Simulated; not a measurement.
# Angle-resolved view of monolayer YCl3

How far below the vacuum do the levels of monolayer YCl3 lie, and where along the normal do they sit?

Main program and level: unnamed code; DFT, PBEsol, plane-wave PAW, default files, scalar-relativistic.

Most raw output is cut from this account.

## 1. The structure

Symmetry: C2/m, No. 12, monoclinic system. The conventional cell has a = 6.920 Å, b = 11.940 Å, c = 6.440 Å, α = 90.00°, β = 111.00°, γ = 90.00°. Y has 6 Cl at 2.58 to 2.69 Å nearest. Nearest to Cl lie 2 Y at 2.58 to 2.69 Å. Nearest to Cl lie 2 Y at 2.63 Å. Farther neighbours and most contacts between anions are not listed.

## 2. The crystal that the slab is cut from

The crystal itself, as given and without relaxation, is the reference for what the surface changes.

Input file input.yaml:

```yaml
crystal:
  lattice:
    - [3.46, -5.97, 0.0]
    - [3.46, 5.97, 0.0]
    - [-2.3078895951, 0.0, 6.0122579466]
  atoms:
    - { symbol: "Y", position: [0.166, 0.834, 0.0] }
    - { symbol: "Y", position: [0.834, 0.166, 0.0] }
    - { symbol: Cl, position: [0.408, 0.05, 0.76] }
    - { symbol: Cl, position: [0.95, 0.592, 0.24] }
    - { symbol: Cl, position: [0.592, 0.95, 0.24] }
    - { symbol: Cl, position: [0.05, 0.408, 0.76] }
    - { symbol: Cl, position: [0.789, 0.789, 0.753] }
    - { symbol: Cl, position: [0.211, 0.211, 0.247] }
kpoints:
  mp_grid: { grid: [4, 4, 4] }
scf:
  occupations: { method: fermi_dirac, width: 0.02 }
  n_extra_bands: 4
hamiltonian:
  xc: pbesol
  pseudopotentials: { kind: paw }
output:
  forces: true
  stress: true
```

On the command line:

```
> dft run input.yaml --threads 4 --pin off --max-ram 12288MiB --backend cpu --events-out ev --progress --plain --runs-dir out
```

Wall time 3.4 s (4 threads of Arm Neoverse V1, shared host); peak memory 0.62 GiB; 12 s of CPU time.

Numbers from this step:

| Quantity | Value |
| --- | --- |
| free energy | -13973.2218 eV |
| Fermi energy | 3.313 eV |
| gap by band count | 4.560 eV |
| symmetry operations | 4 |
| pressure | -0.2090 GPa |

The largest force, 0.37 eV/Å, shows that the atoms would still move at this level, mesh and basis.

## 3. Relaxing the atoms

System of this step: YCl3. The cell holds 8 atoms: 6 Cl and 2 Y. Cell: a = 6.900 Å, b = 6.900 Å, c = 17.970 Å, α = 90.0°, β = 90.0°, γ = 119.8°. It derives from YCl3. How the cell was made: sheets cut from a layered crystal; 1 sheet. Regions: L1, 3 atoms (3 Cl); L2, 2 atoms (2 Y); L3, 3 atoms (3 Cl). Vacuum lies along c.

The cut or typed positions aren't at rest, and spectra shift with geometry, so the relaxation comes first. A dispersion term is on.

Input file input.yaml:

```yaml
crystal:
  lattice:
    - [6.900181157, 0.0, 0.0]
    - [-3.430243274, 5.987147157, 0.0]
    - [0.0, 0.0, 17.9700554256]
  atoms:
    - { symbol: Cl, position: [0.795112959, 0.795112959, 0.582639017] }
    - { symbol: Cl, position: [0.536447529, 0.178447529, 0.58029702] }
    - { symbol: Cl, position: [0.178447529, 0.536447529, 0.58029702] }
    - { symbol: "Y", position: [0.832489943, 0.500489943, 0.5] }
    - { symbol: "Y", position: [0.500489943, 0.832489943, 0.5] }
    - { symbol: Cl, position: [0.154532357, 0.796532357, 0.41970298] }
    - { symbol: Cl, position: [0.796532357, 0.154532357, 0.41970298] }
    - { symbol: Cl, position: [0.537866927, 0.537866927, 0.417360983] }
kpoints:
  mp_grid: { grid: [4, 4, 1] }
scf:
  occupations: { method: fermi_dirac, width: 0.02 }
  n_extra_bands: 8
hamiltonian:
  xc: pbesol
  pseudopotentials: { kind: paw }
  dispersion: d3bj
output:
  forces: true
  write_potential: true
  volumetric_format: []
relax:
  f_tol: 0.03
  max_steps: 45
  cell: { fix: [c, alpha, beta] }
```

The job ended after 19 s (4 threads; peak memory 1.2 GiB).

The steps of the relaxation:

| step | energy less that of the first step (eV) | largest force component (eV/Å) | pressure (GPa) | volume (Å³) |
| --- | --- | --- | --- | --- |
| 1 | 0.0000 | 0.3596 | -0.26 | 742.39 |
| 2 | -0.0801 | 0.0889 | 0.02 | 721.01 |
| 3 | -0.0871 | 0.0220 | -0.04 | 711.68 |
| 4 | -0.0875 | 0.0030 | 0.00 | 710.53 |
| 5* | -0.0874 | 0.0030 | 0.00 | 710.53 |

Relaxation steps marked * repeat the geometry before them on a plane-wave basis chosen anew for their cell, so energy and pressure can jump there.

The run keeps the 4 symmetry operations that it works with, so distortions that break them were not tested.

```csv
cell as run,before,after,change
a (Å),6.900,6.756,-2.1 %
b (Å),6.900,6.756,-2.1 %
γ (°),119.81,119.97,+0.1 %
```

The atoms that moved most (Å, along periodic axes as changes of fractional coordinates times the final cell, across vacuum about the mean position):

```
atom      dx      dy      dz  length
 Cl6   0.056   0.043  -0.036   0.079
 Cl7   0.010   0.070  -0.036   0.079
 Cl3  -0.056  -0.043   0.036   0.079
 Cl2  -0.010  -0.070   0.036   0.079
 Cl1   0.029   0.050  -0.004   0.058
 Cl8  -0.029  -0.050   0.004   0.058
  Y4   0.007  -0.004   0.000   0.008
  Y5  -0.007   0.004   0.000   0.008
```

This step gave:

| Property | Result |
| --- | --- |
| free energy | -13974.1275 eV |
| Fermi energy | -2.671 eV |
| pressure | 0.004345 GPa |
| gap on the k-mesh | 4.944 eV |
| ionisation potential, upper face | 8.322 eV |
| upper vacuum level less the lowest empty level (Kohn–Sham affinity) | 3.378 eV |
| ionisation potential, lower face | 8.322 eV |

The relaxation ends with a largest force component of 0.0030 eV/Å.

## 4. Layer-resolved bands, DOS and potential

The main run: bands along the zone's path, the projected DOS and the planar potential.

Input file input.yaml:

```yaml
crystal:
  lattice:
    - [6.7559947624, -0.0095597677, 0.0]
    - [-3.366859623, 5.857287162, 0.0]
    - [0.0, 0.0, 17.9700554256]
  atoms:
    - { symbol: Cl, position: [0.8036497677, 0.8036497677, 0.5823886637] }
    - { symbol: Cl, position: [0.5291120255, 0.1665576905, 0.5823263953] }
    - { symbol: Cl, position: [0.1665576905, 0.5291120255, 0.5823263953] }
    - { symbol: "Y", position: [0.8331825765, 0.4997973095, 0.5] }
    - { symbol: "Y", position: [0.4997973095, 0.8331825765, 0.5] }
    - { symbol: Cl, position: [0.1664221955, 0.8038678605, 0.4176736047] }
    - { symbol: Cl, position: [0.8038678605, 0.1664221955, 0.4176736047] }
    - { symbol: Cl, position: [0.5293301183, 0.5293301183, 0.4176113363] }
kpoints:
  mp_grid: { grid: [6, 6, 1] }
scf:
  occupations: { method: fermi_dirac, width: 0.02 }
  n_extra_bands: 15
hamiltonian:
  xc: pbesol
  pseudopotentials: { kind: paw }
output:
  forces: true
  write_potential: true
  volumetric_format: []
  efg: { contact_densities: true }
  dos:
    projected: true
    de: 0.05
    e_range: [-30, 12]
    method: { smearing: { sigma: 0.12, scheme: gaussian } }
  eigenstates:
    kpoints:
      - [0.5, 0.0, 0.0]
      - [0.45833333, 0.0, 0.0]
      - [0.41666667, 0.0, 0.0]
      - [0.375, 0.0, 0.0]
      - [0.33333333, 0.0, 0.0]
      - [0.29166667, 0.0, 0.0]
      # [... 38 more points ...]
      - [0.04545455, 0.04545455, 0.0]
      - [0.02272727, 0.02272727, 0.0]
    e_range: [-8.0, 6.0]
    unfold:
      supercell_matrix: [[1, 0, 0], [0, 1, 0], [0, 0, 1]]
      layers:
        axis: 3
        edges: [0.195018, 0.437054, 0.466611, 0.533389, 0.562945, 0.804981]
```

Wall time 32 s (4 threads); peak memory 1.6 GiB; 2.1 min of CPU time.

This step gave:

```yaml
free_energy: -13973.2508 eV
zero_of_energy: valence-band maximum
share_of_occupied_states_in_no_projected_shell: 0.0035 of the occupied states in the window
```

A(k,E), total over k along the path and E. Zero: valence-band maximum.

Ten even steps from '0' (0.0 eV⁻¹) to '9' (9.5 eV⁻¹), each cell a mean:
```
555443343334555555544445543334
111111111111111100000001111111
222211011011222222333332221101
223345677654322222221222334667
333333222233333333333333333321
000000000000000000000000000000
000000000000000000000000000000
000000000000000000000000000000
000000000000000000000000000000
000000000000000000000000000000
000000000000000000000000000000
000000000000000000000000000000
111111111111111111100000011111
888998888899988888999999999888
776555566555567777654566655556
788999999999987778888888899999
444444444444444444555544444444
000000000000000000000000000000
000000000000000000000000000000
000000000000000000000000000000
000000000000000000000000000000
000000000000000000000000000000
```
Columns: k along the path (Å⁻¹) from 0 to 2.00 (not evenly spaced); rows upwards: E (eV) from -5.22 to 7.81.

A(k,E), top over k along the path and E. Zero: valence-band maximum.

Values in eV⁻¹, 12 rows by 16 columns, each cell a mean:
```
0.62 0.70 0.69 0.61 0.61 0.66 0.72 0.64 0.61 0.58 0.52 0.52 0.66 0.75 0.66 0.61
0.26 0.27 0.31 0.40 0.43 0.34 0.28 0.26 0.25 0.26 0.26 0.26 0.27 0.29 0.34 0.43
0.41 0.40 0.39 0.38 0.39 0.38 0.40 0.41 0.40 0.40 0.41 0.41 0.40 0.39 0.38 0.39
0.03 0.03 0.02 0.02 0.02 0.02 0.03 0.03 0.03 0.03 0.03 0.03 0.03 0.03 0.02 0.02
0.02 0.02 0.02 0.02 0.02 0.02 0.02 0.02 0.02 0.02 0.02 0.02 0.02 0.02 0.02 0.02
0.03 0.03 0.03 0.03 0.03 0.03 0.03 0.03 0.03 0.03 0.03 0.03 0.03 0.03 0.03 0.03
0.18 0.17 0.17 0.18 0.19 0.17 0.17 0.17 0.18 0.17 0.16 0.16 0.16 0.16 0.17 0.19
2.45 2.47 2.46 2.40 2.38 2.44 2.48 2.45 2.46 2.52 2.55 2.55 2.53 2.49 2.43 2.38
2.21 2.19 2.19 2.22 2.24 2.20 2.19 2.21 2.20 2.17 2.17 2.16 2.13 2.17 2.20 2.24
0.42 0.44 0.45 0.46 0.46 0.46 0.44 0.42 0.42 0.41 0.39 0.40 0.43 0.45 0.46 0.46
0.04 0.04 0.04 0.04 0.04 0.04 0.04 0.04 0.04 0.03 0.03 0.03 0.03 0.04 0.04 0.04
0.02 0.02 0.02 0.02 0.02 0.02 0.02 0.02 0.02 0.02 0.02 0.02 0.02 0.02 0.02 0.02
```
Columns: k along the path (Å⁻¹) from 0 to 2.00 (not evenly spaced); rows upwards: E (eV) from -5.22 to 7.81.

A(k,E), middle over k along the path and E. Zero: valence-band maximum.

Ten even steps from '0' (0.01 eV⁻¹) to '9' (3.54 eV⁻¹), each cell a mean:
```
544443333334444555554455543333
111111101111111111000001111110
443321111112344444445444332111
344568999875443333332333456899
444443222334444444444444444322
000000000000000000000000000000
000000000000000000000000000000
000000000000000000000000000000
000000000000000000000000000000
000000000000000000000000000000
000000000000000000000000000000
000000000000000000000000000000
000000000000000000000000000000
111111111111111111122211111111
211111222211111211111111111122
233333333333332223333332333333
111111111111111111122211111111
000000000000000000000000000000
000000000000000000000000000000
000000000000000000000000000000
000000000000000000000000000000
000000000000000000000000000000
```
Columns: k along the path (Å⁻¹) from 0 to 2.00 (not evenly spaced); rows upwards: E (eV) from -5.22 to 7.81.

Peaks of A(k,E) at the labelled points: for each region the eleven nearest the zero at most, each over 6 % of that point's highest, and the highest may be left out; weight and spread sum the levels within three half widths or 0.3 eV, so near peaks share levels. Peaks of the spectral function, the first 40 of 127 rows:

```
point  weight on  E (eV)  A (1/eV)  weight near the peak  rms spread of levels (eV)
    S      total   -2.18     4.082                     2                      0.149
    S      total   -1.62     9.477                     6                      0.175
    S      total    -1.4     8.966                     5                      0.181
    S      total    -1.1     6.373                     5                       0.21
    S      total   -0.92     9.082                     5                      0.156
    S      total   -0.72     8.325                     5                      0.171
    S      total   -0.18     9.571                     6                      0.163
    S      total   -0.04     8.825                     5                      0.122
    S      total    4.96      3.98                     2                      0.111
    S      total    5.16     4.269                     3                        0.2
    S      total    5.44     4.107                     2                      0.133
    S        top   -2.18     1.339                 0.635                      0.149
    S        top   -1.62     2.935                 1.857                      0.174
    S        top    -1.4     2.848                 1.568                      0.179
    S        top   -0.92     3.136                 1.693                      0.153
    S        top   -0.72     2.808                 1.694                      0.168
    S        top   -0.18     3.275                 2.072                      0.162
    S        top   -0.04      3.13                 1.762                      0.124
    S        top    4.96     0.661                 0.329                      0.111
    S        top    5.16     0.675                 0.469                      0.197
    S        top    5.44     0.572                   0.3                      0.133
    S        top    5.76     0.366                 0.084                          0
    S     middle   -2.18       0.5                 0.285                      0.146
    S     middle   -1.64     1.408                 0.919                      0.179
    S     middle    -1.4     1.285                 0.718                      0.184
    S     middle   -1.12     0.833                  0.61                      0.198
    S     middle   -0.92     0.834                 0.497                      0.167
    S     middle   -0.74     0.793                 0.471                      0.179
    S     middle   -0.46     0.723                 0.557                      0.217
    S     middle    -0.2     0.799                 0.488                      0.165
    S     middle    4.96     1.581                 0.786                      0.111
    S     middle    5.18     1.748                  1.28                      0.203
    S     middle    5.44     2.004                  0.89                      0.132
    Γ      total    -2.1     4.861                     2                      0.076
    Γ      total   -1.98     5.134                     2                      0.076
    Γ      total   -1.52     15.58                     6                       0.06
    Γ      total   -1.08     5.643                     4                      0.124
    Γ      total    -0.8     10.72                     4                      0.124
    Γ      total   -0.08     13.81                     6                      0.095
    Γ      total     5.6     10.24                     6                      0.119
```

The DOS has structure finer than the step of the table below, so its rows give means over 2 eV, whole bins alone (the curve runs from -22.1 to 8.85 eV). Peaks (eV: height): total -20.1: 39.2, -12.3: 27.1, -1.5: 23.7, -0.1: 27.7; Cl 3p -1.5: 19.4, -0.1: 27.1; Cl 3s -12.3: 25.0; Y 4d 5.1: 7.58, 5.9: 7.77, 6.3: 8.68, 7.8: 10.0; Y 5s -12.7: 1.01, -2.1: 0.906, 7.5: 1.01, 8.3: 0.968.

* holds the states left over by the projection beside any projected weight of its own. Table of DOS by E, zero at the valence-band maximum; means over each step; values in states/eV/cell:

```
E (eV)   total    Cl 3p    Cl 3s     Y 4d     Y 5s   Y 5p*  Y 4p
   -20    6.00   0.0903   0.0783  0.00854  0.00728       0  5.81
   -18       0        0        0        0        0       0     0
   -16       0        0        0        0        0       0     0
   -14  0.0169   5.7e-5   0.0136   9.2e-5  0.00308  3.8e-5     0
   -12    5.98  0.00864     5.37    0.302    0.201  0.0938     0
   -10       0        0        0        0        0       0     0
    -8       0        0        0        0        0       0     0
    -6       0        0        0        0        0       0     0
    -4       0        0        0        0        0       0     0
    -2    8.78     7.31   0.0804     1.09    0.190   0.110     0
     0    9.22     8.80   0.0268    0.287   0.0182  0.0831     0
     2       0        0        0        0        0       0     0
     4   0.451   0.0590  0.00101    0.364  0.00167  0.0251     0
     6    5.68    0.639   0.0236     4.59    0.123   0.308     0
```

This run's widths, added to any smearing of the DOS itself: Gaussian 0.2 eV, Lorentzian 0.05 eV plus 0.03 an eV of depth. Intensity against binding energy, zero at the valence-band maximum; values in % of the maximum within 13 eV:

```csv
binding energy (eV),21.2 eV,60 eV,1486.7 eV,9251.7 eV
-1,0.625,0.661,0.361,0.104
0,64.6,64.7,29.2,3.88
1,41.2,40.1,19.4,3.10
2,35.0,34.9,18.3,5.33
3,0.842,0.906,0.542,0.203
4,0.272,0.370,0.285,0.160
5,0.139,0.269,0.256,0.179
6,0.0848,0.257,0.280,0.221
7,0.0574,0.295,0.344,0.292
8,0.0415,0.390,0.465,0.415
9,0.0314,0.598,0.707,0.655
10,0.0246,1.13,1.30,1.24
11,0.0198,3.19,3.55,3.49
12,-,38.5,41.6,41.6
13,-,23.6,25.6,25.8
14,-,2.73,3.21,3.08
15,-,1.15,1.61,1.42
16,-,0.801,1.44,1.14
17,-,0.835,1.89,1.37
18,-,1.33,3.54,2.45
19,-,3.91,11.2,7.58
20,-,37.1,109,73.2
21,-,7.67,22.3,15.0
22,-,1.70,4.85,3.28
```

Maxima picked by a test of local sharpness, so broad peaks and shoulders can be missing; peaks within 0.45 eV of a curve's cut are left out. Valence peaks, by row:

```csv
photon energy (eV),binding energy (eV),height (% of the maximum within 13 eV),main shell,its share (%)
21.2,1.524,84.89,Cl 3p,86.04
21.2,0.1739,100,Cl 3p,98.52
60,20.17,44.15,Y 4p,95.68
60,12.37,92.63,Cl 3s,98.44
60,1.524,79.3,Cl 3p,92.64
60,0.1739,100,Cl 3p,99.11
1487,20.17,129.6,Y 4p,98.74
1487,12.37,100,Cl 3s,97.89
1487,1.524,40.32,Cl 3p,81.09
1487,0.1739,45.31,Cl 3p,97.33
9252,20.17,87.13,Y 4p,98.42
9252,12.37,100,Cl 3s,98.8
9252,1.524,6.204,Cl 3p,65.93
9252,0.1739,6.057,Cl 3p,91.1
```

From the valence-band maximum. The planar mean, electrostatic potential by z:

```
z (Å)  planar mean, electrostatic potential (eV)
    0                                       8.32
    1                                       8.32
    2                                       8.32
    3                                       8.32
    4                                       8.32
    5                                       8.31
    6                                       8.11
    7                                       2.37
    8                                     -0.660
    9                                      -2.97
   10                                     -0.813
   11                                       2.77
   12                                       8.13
   13                                       8.32
   14                                       8.32
   15                                       8.32
   16                                       8.32
   17                                       8.32
```

The intensity has structure finer than the step of the table below, so its rows give means over 1 eV, whole bins alone (the curve runs from -22.1 to 1.45 eV). Peaks (eV: height): Cl K-beta -0.3: 99.7; Cl K-beta, E along x -0.3: 95.8; Cl K-beta, E along y -0.3: 95.8; Cl K-beta, E along z -0.4: 109; Cl L2,3 -12.4: 99.3.

Shapes are the site's partial DOS without matrix elements, which overweights lines from ligand s bands. Intensity against emission energy less the core level's binding energy, zero at the valence-band maximum; means over each step; values in % of the unpolarised maximum:

| emission energy less the core level's binding energy (eV) | Cl K-beta | Cl K-beta, E along x | Cl K-beta, E along y | Cl K-beta, E along z | Cl L2,3 | Y L-beta2 |
| --- | --- | --- | --- | --- | --- | --- |
| -21 | 0.402 | 0.399 | 0.399 | 0.407 | 0.541 | 0.850 |
| -20 | 0.662 | 0.684 | 0.684 | 0.618 | 1.07 | 1.09 |
| -19 | 0.285 | 0.297 | 0.297 | 0.260 | 0.367 | 0.987 |
| -18 | 0.161 | 0.164 | 0.164 | 0.155 | 0.332 | 1.04 |
| -17 | 0.141 | 0.143 | 0.143 | 0.139 | 0.454 | 1.34 |
| -16 | 0.145 | 0.146 | 0.146 | 0.144 | 0.733 | 1.95 |
| -15 | 0.160 | 0.160 | 0.160 | 0.160 | 1.45 | 3.35 |
| -14 | 0.188 | 0.185 | 0.185 | 0.193 | 4.54 | 7.30 |
| -13 | 0.252 | 0.239 | 0.239 | 0.279 | 44.1 | 17.5 |
| -12 | 0.289 | 0.277 | 0.277 | 0.313 | 57.9 | 18.5 |
| -11 | 0.300 | 0.299 | 0.299 | 0.303 | 5.74 | 8.22 |
| -10 | 0.360 | 0.361 | 0.361 | 0.358 | 1.63 | 4.14 |
| -9 | 0.453 | 0.456 | 0.456 | 0.448 | 0.788 | 2.96 |
| -8 | 0.593 | 0.598 | 0.598 | 0.584 | 0.466 | 2.76 |
| -7 | 0.813 | 0.821 | 0.821 | 0.797 | 0.309 | 3.13 |
| -6 | 1.19 | 1.21 | 1.21 | 1.16 | 0.221 | 4.13 |
| -5 | 1.93 | 1.96 | 1.96 | 1.86 | 0.168 | 6.37 |
| -4 | 3.74 | 3.84 | 3.84 | 3.54 | 0.137 | 12.0 |
| -3 | 11.8 | 12.5 | 12.5 | 10.6 | 0.171 | 30.3 |
| -2 | 55.9 | 58.1 | 58.1 | 51.5 | 1.24 | 79.3 |
| -1 | 89.3 | 88.3 | 88.3 | 91.4 | 0.969 | 84.2 |
| 0 | 72.6 | 70.5 | 70.5 | 76.8 | 0.292 | 39.9 |

Sums over each group's atoms; left-over states aren't shared out by site. Site centres, by row:

```csv
group,element,shell,occupied states,centre of occupied part (eV),centre up to the window's top (eV)
layer 1,Cl,3s,5.572,-12.32,-11.24
layer 1,Cl,3p,16.21,-1.031,-0.417
layer 2,Y,5s,0.8395,-7.442,1.872
layer 2,Y,4p,11.63,-20.18,-20.18
layer 2,Y,4d,3.377,-3.45,4.575
layer 3,Cl,3s,5.572,-12.32,-11.24
layer 3,Cl,3p,16.21,-1.031,-0.417
```

(Part 1 of 2 ends here.)

[Logs are printed without paths, hosts, clocks, repeated set-up lines and the standing remarks that a program may print on its own settings, such as how far it seeks lower states.]

[Hosts, paths, dates, database ids (printed as entryN), source tags and the programs' standing remarks are cut or masked in the printed files.]

[Maps of the electrostatic potential energy from the program leave out the sawtooth potential of an applied field or a dipole correction, so their vacuum need not be flat; work functions include it.]
